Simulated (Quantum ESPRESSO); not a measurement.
# Plane waves, density grid and wave-function memory for a four-atom cell of MnPd

Before a plane-wave calculation is sent to a machine, it is useful to know how large its arrays will be. Tetragonal MnPd is a fair case. It is a metal and needs many k-points, and its cell is doubled along one axis, which gives two manganese atoms whose moments may point in opposite directions. How many reciprocal-lattice vectors does the density need, how fine a real-space grid, and how much memory do the wave functions take?

The first attempt below contains an error. It is left standing until a check exposes it, and is then corrected.

## Counting vectors and grid points

A periodic function is expanded in plane waves $e^{i\mathbf G\cdot\mathbf r}$, and the expansion keeps those with

$$\frac{\hbar^2G^2}{2m_0}\le E .$$

These vectors fill a sphere of radius $G_{\max}=\sqrt{E/(\hbar^2/2m_0)}$. Each owns a volume $(2\pi)^3/V$ of reciprocal space, where $V$ is the volume of the cell. Replacing the count of lattice points by the ratio of volumes gives

$$N=\frac{4\pi G_{\max}^3/3}{(2\pi)^3/V}=\frac{VG_{\max}^3}{6\pi^2}.$$

This is the one approximation in the count. The true number scatters about it, because lattice points near the surface fall either inside or outside.

The grid follows from $\mathbf G\cdot\mathbf a_i=2\pi m_i$ with integer $m_i$. Since $|\mathbf G\cdot\mathbf a_i|\le G_\rho|a_i|$, where $G_\rho$ is the radius for the density, no index exceeds $G_\rho|a_i|/2\pi$. Indices from $-m_i$ to $m_i$ need $2m_i+1$ points, and this number is raised to a product of small primes to suit the fast Fourier transform.

The starting structure came from the Crystallography Open Database. The cell and the settings are these:

| quantity | symbol | value | unit | origin |
| --- | --- | --- | --- | --- |
| volume of the cell | $V$ | 59.35 | Å³ | from the cell |
| length of cell vector 1 | $∣a_1∣$ | 2.877 | Å | from the cell |
| length of cell vector 2 | $∣a_2∣$ | 5.754 | Å | from the cell |
| length of cell vector 3 | $∣a_3∣$ | 3.585 | Å | from the cell |
| cutoff of the wave functions | $E_c$ | 544.2 | eV | setting of the run |
| cutoff of the density | $E_\rho$ | 3810 | eV | setting of the run |
| potentials | $\text{set}$ | GBRV 1.5 PBEsol | – | setting of the run |
| states at each k-point | $N_b$ | 45 | – | computed [1] |
| irreducible k-points | $N_k$ | 108 | – | computed [1] |
| spin channels | $N_s$ | 2 | – | setting of the run |
| hardware | $\text{host}$ | Arm Neoverse V1, 4 processes in 4 pools of k-points | – | computed [1] |

[1] Computed: Quantum ESPRESSO 7.5, DFT, PBEsol, plane waves with GBRV 1.5 PBEsol potentials, no spin-orbit coupling.

Constants: $\hbar^2/2m_0$ = 3.81 eV Å².

## First attempt

The cutoff of the plane-wave basis is $E_c$, so the number of vectors is

$$N_G=\frac{V}{6\pi^2}\left(\frac{E_c}{\hbar^2/2m_0}\right)^{3/2}
=\frac{59.35\ \text{Å}^3}{6\pi^2}\left(\frac{544.2\ \text{eV}}{3.81\ \text{eV Å}^2}\right)^{3/2}=1711 .$$

For the grid, the radius of the density sphere is

$$G_\rho=\sqrt{\frac{E_\rho}{\hbar^2/2m_0}}=\sqrt{\frac{3810\ \text{eV}}{3.81\ \text{eV Å}^2}}=31.623\ \text{Å}^{-1}.$$

The bounds on the indices, before rounding down, are

$$m_1=\frac{31.623\times2.877}{2\pi}=14.48,$$

$$m_2=\frac{31.623\times5.754}{2\pi}=28.96,$$

$$m_3=\frac{31.623\times3.585}{2\pi}=18.04 .$$

The integer parts 14, 28 and 18 require 29, 57 and 37 points. The next numbers with no prime factor above 5 are $n_1=30$, $n_2=60$ and $n_3=40$.

## The sphere is too small for its box

In an orthogonal cell, a sphere that just fits its box of indices fills $\pi/6$ of it, about one half. Here every $n_i$ is somewhat larger than $2m_i$, so the share should be a little lower. The first attempt gives instead

$$\frac{1711}{30\times60\times40}\approx0.02 .$$

A sphere that touches the sides of its box cannot be so empty. The count and the grid must belong to different spheres.

They do: the grid was built with $E_\rho$, but the vectors were counted with $E_c$. The density contains products of a wave function with its conjugate, and a product of two plane waves carries the difference of their vectors. That difference can be twice as long as either vector, so the density needs at least $E_\rho=4E_c$. The ultrasoft potentials used here add augmentation charges that vary more sharply still, and the run allows for them with

$$\frac{E_\rho}{E_c}=\frac{3810\ \text{eV}}{544.2\ \text{eV}}=7.00 .$$

## Corrected count and memory

With the radius of the density sphere,

$$N_G=\frac{VG_\rho^3}{6\pi^2}=\frac{59.35\ \text{Å}^3\times(31.623\ \text{Å}^{-1})^3}{6\pi^2}=31690 .$$

The share of the grid is now

$$f=\frac{31690}{30\times60\times40}=0.440,$$

a little below one half, as it should be.

The number of plane waves in one wave function is smaller by the ratio of the cutoffs to the power 3/2:

$$N_{pw}=\frac{N_G}{(E_\rho/E_c)^{3/2}}=\frac{31690}{7.00^{3/2}}=1710 .$$

Apart from rounding, this is the number found at first. It was the right size for a wave function and the wrong one for the density.

Each coefficient is a complex number in double precision and takes 16 bytes. For $N_b$ states, $N_k$ k-points and $N_s$ spin channels,

$$M_\psi=16\,N_{pw}N_bN_kN_s=\frac{16\times1710\times45\times108\times2}{2^{20}}\ \text{MiB}=254\ \text{MiB}.$$

| quantity | this estimate | held against | unit | estimate less reference |
| --- | --- | --- | --- | --- |
| vectors of the density, against the program's count | 31690 | 31645 (a) | – | +45 (+0.1 %) |
| grid along vector 1, against the grid used | 30 | 30 (a) | – | 0 |
| grid along vector 2, against the grid used | 60 | 60 (a) | – | 0 |
| grid along vector 3, against the grid used | 40 | 40 (a) | – | 0 |
| wave functions, beside the peak memory of the run | 254 | 620 (a) | MiB | −366 (−59 %) |

(a) Full calculation, as in [1].

## What the comparison tests

The reference is the program's own record of the run. The count of vectors agrees with it to within the scatter expected of lattice points in a sphere, and the grid is the same in all three directions.

The memory entry compares two different quantities. The estimate covers the stored wave functions alone, while the peak also includes grids, augmentation tables, mixing history and work arrays. The wave functions may even be kept on disk. The run used four processes, each with its own share of the k-points, so the wave functions were divided among them while grids and tables were repeated.

One complex array on the full grid takes only about 1 MiB, and so do the wave functions of one k-point and spin. Hundreds of such arrays would be needed to fill the gap, so a few extra grids cannot explain it. Tables and the fixed memory of the program in each process are a likely part of the rest, but that is conjecture. For a cell this small, $M_\psi$ is a poor guide to the memory a machine must have.

## The input that limits the accuracy

The cutoffs are exact settings, so the delicate input is the length $|a_3|$. The count $N_G$ is proportional to it, and an error of 1 %, common for a computed lattice parameter, shifts the count by only 1 %. The grid responds in jumps. Since $m_3=18.04$ lies just above an integer, a cell shorter by about 0.3 % along this axis would need 36 points there instead of 40. A change of 1 % in either of the other two lengths leaves its grid number as it is.

If the cutoffs are still to be chosen, they matter more. $N_G$ grows as $E_\rho^{3/2}$ and $M_\psi$ as $E_c^{3/2}$, so 10 % on a cutoff adds about 15 %. Raising $E_\rho$ alone enlarges the grid work but leaves the stored wave functions unchanged.

Run time: 92 s on 4 MPI ranks of Arm Neoverse V1, shared host (Quantum ESPRESSO's pw.x, SCF, PBEsol, spin-polarised, MnPd, 4 atoms, k-mesh 10×5×10, cutoff 544.2 eV).
